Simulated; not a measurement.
# Cost against accuracy in the optics of H2PtO2 (model structure), part 2 of 2

Aim: to see which settings the spectrum of H2PtO2 (model structure) depends on, and what each costs. The cell was made here by substitution or stacking, whether or not such a phase is known.

DFT, PBE, plane-wave PAW, default files, scalar-relativistic, independent-particle optical response without local fields.

So far. Step 4 (Functional r2SCAN): The strongest peak goes from 5.29 to 5.56 eV, at 2.0 times the base run's time. Step 6 (Spin-orbit coupling): The strongest peak goes from 5.29 to 5.45 eV, at 6.7 times the base run's time.

**7. Functional PBEsol**

The cell stays as it is, so only the potential changes with the functional.

This step: DFT, PBEsol, plane-wave PAW, default files, scalar-relativistic, independent-particle optical response without local fields.

The input, input.yaml:

```yaml
crystal:
  lattice:
    - [3.6693323065, -3.3e-09, 0.0]
    - [-1.8346661504, 3.177734994, 0.0]
    - [0.0, 0.0, 18.5]
  atoms:
    - { symbol: Pt, position: [0.3333333333, 0.6666666667, 0.5] }
    - { symbol: O, position: [0.0, 0.0, 0.5417539157] }
    - { symbol: O, position: [0.6666666667, 0.3333333333, 0.4582460843] }
    - { symbol: H, position: [0.0, 0.0, 0.5945611181] }
    - { symbol: H, position: [0.6666666667, 0.3333333333, 0.4054388819] }
kpoints:
  mp_grid: { grid: [11, 11, 1] }
scf:
  occupations: { method: fermi_dirac, width: 0.05 }
hamiltonian:
  xc: pbesol
  pseudopotentials: { kind: paw }
output:
  optics:
    e_range: [0, 12]
    de: 0.05
    sigma: 0.15
    drude_damping: 0.03
    nscf_kmesh: { grid: [15, 15, 1] }
    bands: { spectra_wanted_up_to: 12 }
```

Command:

```
dft run input.yaml --threads 4 --pin off --max-ram 8192MiB --backend cpu --events-out ev --progress --plain --runs-dir out
```

Numbers of over 12 decimals in the logs are rounded to 6 here.

What it wrote:

```text
[...]
Crystal: 5 atoms, lattice volume = 215.713 Å³
Basis set: ecut = 420 eV, 4189 PW (Γ)
Bands: 21, of which v1, the nominal top of the filled ones, is band 16 counted from 1 (15 counted from 0)
[...]
k-points: 16 of 121
[...]
SCF 1 converged in 9 iterations: F = -13533.154306 eV  dr2 = 9.69e-12
[...]
SCF converged after 9 iterations
Free energy (F): -13533.154306 eV
[...]
Fermi energy:    0.300947 eV
[...]
(head of the table of spectra)
# intraband_term = drude
# n_periodic_directions = 2
[...]
# eps1_interband_at_0_completed(xx yy zz) = 6.756543 6.756543 1.978153
# k_sum = mesh_cells
# eps2_relative_error = 0.0009
# drude_weight_relative_error = 0.0027
# eps1_interband_at_0_relative_error = 0.0037
# f_sum_interband_n_eff(xx yy zz) = 13.801422 13.801422 15.608300
# f_sum_interband_n_eff_momentum_only(xx yy zz) = 11.399435 11.399435 12.999123
# fermi_ev = 0.293190
# fermi_mp_grid = 15 15 1
# fermi_mp_shift = 0 0 0
# occupation_method = fermi_dirac
# smearing_width_ev = 5e-2
# drude_damping_ev = 3e-2
[...]
# drude_plasma_energy_ev(xx yy zz) = 1.990738 1.990738 0.000000
# f_sum_intraband_n_eff(xx yy zz) = 0.619998 0.619998 0.000000
# f_sum_n_eff(xx yy zz) = 14.421420 14.421420 15.608300 of n_electrons = 32.000000
```

The job ended after 13 s (4 threads of Intel Xeon 6975P-C (Granite Rapids), shared host; peak memory 1.6 GiB; 48 s of CPU time).

Numbers from this step:

| Quantity | Value |
| --- | --- |
| strongest absorbance peak | 5.294 eV |
| peak absorbance | 9.484 % |
| bands summed | 60 |
| spectra valid up to | 18.63 eV |
| program's estimate of the k-sum error in Im epsilon | 0.09 % |
| electrons in the f-sum | 14.42 |

The runs together. Table of absorbance of the free sheet by photon energy; read off at these points:

| photon energy (eV) | base run (%) | functional PBEsol (%) |
| --- | --- | --- |
| 0.500 | 3.38 | 3.26 |
| 0.700 | 7.41 | 7.46 |
| 0.750 | 6.73 | 6.82 |
| 1.000 | 2.21 | 2.25 |
| 1.250 | 0.724 | 0.731 |
| 1.500 | 0.203 | 0.195 |
| 1.750 | 0.138 | 0.0982 |
| 2.000 | 0.464 | 0.464 |
| 2.250 | 1.44 | 1.52 |
| 2.500 | 3.09 | 3.22 |
| 2.750 | 3.99 | 3.93 |
| 3.000 | 2.02 | 2.08 |
| 3.250 | 1.13 | 1.17 |
| 3.500 | 0.803 | 0.859 |
| 3.750 | 0.706 | 0.754 |
| 4.000 | 0.699 | 0.749 |
| 4.250 | 0.775 | 0.813 |
| 4.500 | 2.06 | 1.88 |
| 4.750 | 4.91 | 4.97 |
| 5.000 | 4.97 | 5.17 |
| 5.250 | 9.14 | 9.24 |
| 5.300 | 9.31 | 9.48 |
| 5.500 | 6.63 | 6.64 |
| 5.750 | 6.13 | 6.22 |
| 6.000 | 4.94 | 5.25 |
| 6.250 | 3.21 | 3.46 |
| 6.500 | 3.14 | 3.23 |
| 6.750 | 3.58 | 3.87 |
| 7.000 | 3.71 | 4.10 |
| 7.250 | 4.17 | 4.14 |
| 7.500 | 3.48 | 3.54 |
| 7.750 | 3.39 | 3.46 |
| 8.000 | 3.92 | 3.94 |
| 8.150 | 4.25 | 4.38 |
| 8.250 | 3.96 | 4.14 |
| 8.500 | 2.82 | 3.08 |
| 8.750 | 2.77 | 2.80 |
| 9.000 | 4.34 | 4.06 |
| 9.050 | 4.44 | 4.18 |
| 9.250 | 3.61 | 3.65 |
| 9.500 | 3.47 | 3.57 |
| 9.750 | 3.20 | 3.46 |
| 10.000 | 3.65 | 3.71 |
| 10.250 | 5.10 | 5.31 |
| 10.350 | 5.25 | 5.60 |
| 10.500 | 4.82 | 5.12 |
| 10.750 | 4.56 | 4.33 |
| 11.000 | 4.61 | 4.14 |
| 11.250 | 4.67 | 4.64 |
| 11.500 | 4.72 | 5.00 |
| 11.750 | 3.37 | 3.56 |
| 12.000 | 3.22 | 3.18 |

The strongest peak stays at 5.29 eV, at about the same cost.

**8. Line width, 0.3 eV**

Only the lines' width or shape changes, not the transitions.

This step: DFT, PBE, plane-wave PAW, default files, scalar-relativistic, independent-particle optical response without local fields.

input.yaml, as its differences from that of step 7:

```diff
@@ -16,3 +16,3 @@
 hamiltonian:
-  xc: pbesol
+  xc: pbe
   pseudopotentials: { kind: paw }
@@ -22,3 +22,3 @@
     de: 0.05
-    sigma: 0.15
+    sigma: 0.3
     drude_damping: 0.03
```

What it wrote:

```text
[...]
Crystal: 5 atoms, lattice volume = 215.713 Å³
Basis set: ecut = 420 eV, 4189 PW (Γ)
Bands: 21, of which v1, the nominal top of the filled ones, is band 16 counted from 1 (15 counted from 0)
[...]
k-points: 16 of 121
[...]
SCF 1 converged in 9 iterations: F = -13686.148643 eV  dr2 = 9.60e-13
[...]
SCF converged after 9 iterations
Free energy (F): -13686.148643 eV
[...]
Fermi energy:    0.361491 eV
[...]
(head of the table of spectra)
# intraband_term = drude
# n_periodic_directions = 2
[...]
# eps1_interband_at_0_completed(xx yy zz) = 7.425597 7.425597 2.001541
# k_sum = mesh_cells
# eps2_relative_error = 0.0004
# drude_weight_relative_error = 0.0028
# eps1_interband_at_0_relative_error = 0.0037
# f_sum_interband_n_eff(xx yy zz) = 14.137558 14.137558 15.962350
# f_sum_interband_n_eff_momentum_only(xx yy zz) = 11.617211 11.617211 13.257447
# fermi_ev = 0.353880
# fermi_mp_grid = 15 15 1
# fermi_mp_shift = 0 0 0
# occupation_method = fermi_dirac
# smearing_width_ev = 5e-2
# drude_damping_ev = 3e-2
[...]
# drude_plasma_energy_ev(xx yy zz) = 1.981422 1.981422 0.000000
# f_sum_intraband_n_eff(xx yy zz) = 0.614208 0.614208 0.000000
# f_sum_n_eff(xx yy zz) = 14.751766 14.751766 15.962350 of n_electrons = 32.000000
```

It took 14 s on 4 threads; peak memory 1.5 GiB.

This step gave:

- strongest absorbance peak: 5.330 eV
- peak absorbance: 7.631 %
- bands summed: 63
- spectra valid up to: 18.87 eV
- program's estimate of the k-sum error in Im epsilon: 0.04 %
- electrons in the f-sum: 14.75

The runs together. Table of absorbance of the free sheet by photon energy; read off at these points:

| photon energy (eV) | base run (%) | line width, 0.3 eV (%) |
| --- | --- | --- |
| 0.500 | 3.38 | 3.15 |
| 0.700 | 7.41 | 5.06 |
| 0.750 | 6.73 | 5.16 |
| 1.000 | 2.21 | 3.31 |
| 1.250 | 0.724 | 1.18 |
| 1.500 | 0.203 | 0.370 |
| 1.750 | 0.138 | 0.238 |
| 2.000 | 0.464 | 0.601 |
| 2.250 | 1.44 | 1.55 |
| 2.500 | 3.09 | 2.87 |
| 2.750 | 3.99 | 3.32 |
| 3.000 | 2.02 | 2.30 |
| 3.250 | 1.13 | 1.31 |
| 3.500 | 0.803 | 0.885 |
| 3.750 | 0.706 | 0.737 |
| 4.000 | 0.699 | 0.737 |
| 4.250 | 0.775 | 1.07 |
| 4.500 | 2.06 | 2.37 |
| 4.750 | 4.91 | 4.26 |
| 5.000 | 4.97 | 5.88 |
| 5.250 | 9.14 | 7.49 |
| 5.300 | 9.31 | 7.61 |
| 5.350 | 8.90 | 7.62 |
| 5.500 | 6.63 | 7.14 |
| 5.750 | 6.13 | 6.01 |
| 6.000 | 4.94 | 4.85 |
| 6.250 | 3.21 | 3.64 |
| 6.500 | 3.14 | 3.31 |
| 6.750 | 3.58 | 3.51 |
| 7.000 | 3.71 | 3.78 |
| 7.250 | 4.17 | 3.92 |
| 7.500 | 3.48 | 3.65 |
| 7.750 | 3.39 | 3.53 |
| 8.000 | 3.92 | 3.80 |
| 8.150 | 4.25 | 3.84 |
| 8.250 | 3.96 | 3.70 |
| 8.500 | 2.82 | 3.10 |
| 8.750 | 2.77 | 3.13 |
| 9.000 | 4.34 | 3.78 |
| 9.050 | 4.44 | 3.84 |
| 9.250 | 3.61 | 3.75 |
| 9.500 | 3.47 | 3.47 |
| 9.750 | 3.20 | 3.40 |
| 10.000 | 3.65 | 3.87 |
| 10.250 | 5.10 | 4.68 |
| 10.350 | 5.25 | 4.83 |
| 10.500 | 4.82 | 4.82 |
| 10.750 | 4.56 | 4.63 |
| 11.000 | 4.61 | 4.63 |
| 11.250 | 4.67 | 4.65 |
| 11.500 | 4.72 | 4.38 |
| 11.750 | 3.37 | 3.68 |
| 12.000 | 3.22 | 3.42 |

The strongest peak goes from 5.29 to 5.33 eV, at about the same cost.

**9. Cost and result**

Missteps, static runs and runs along another axis are left out of this table.

Times are for 4 threads of Intel Xeon 6975P-C (Granite Rapids), shared host. The series side by side:

| no. | run | strongest absorbance peak (eV) | time | memory (GiB) |
| --- | --- | --- | --- | --- |
| 1 | spectrum | 5.289 | 13 s | 1.6 |
| 2 | functional r2SCAN | 5.563 | 26 s | 1.8 |
| 3 | spin-orbit coupling | 5.453 | 86 s | 2.1 |
| 4 | functional PBEsol | 5.294 | 13 s | 1.6 |
| 5 | line width, 0.3 eV | 5.330 | 14 s | 1.5 |

**10. Outcome**

```json
{
 "strongest absorbance peak": "5.29 eV",
 "peak absorbance": "9.32 %"
}
```

In the base run the highest peak of the absorbance, the carriers’ rise at the lowest energies apart, is 9.3 % of normally incident light, at 5.29 eV (E ∥ x, up to 12 eV). The carriers' damping of 0.03 eV is typed, not computed; it shapes the response at the lowest energies. The run has no spin polarisation; magnetic order or correlation, untested here, could change the spectrum. Spin-orbit coupling is left out of the base run although heavy atoms are present. In the base run the cell is 18.5 Å high, and the in-plane polarisability is (ε − 1) times that height over 4π; a run in another cell uses its own height. The Fermi-Dirac width of 0.05 eV acts as an electron temperature of 580 K in the carriers' term.

[Logs are printed without paths, hosts, clocks, repeated set-up lines and the standing remarks that a program may print on its own settings, such as how far it seeks lower states.]

[Hosts, paths, dates, database ids (printed as entryN), source tags and the programs' standing remarks are cut or masked in the printed files.]
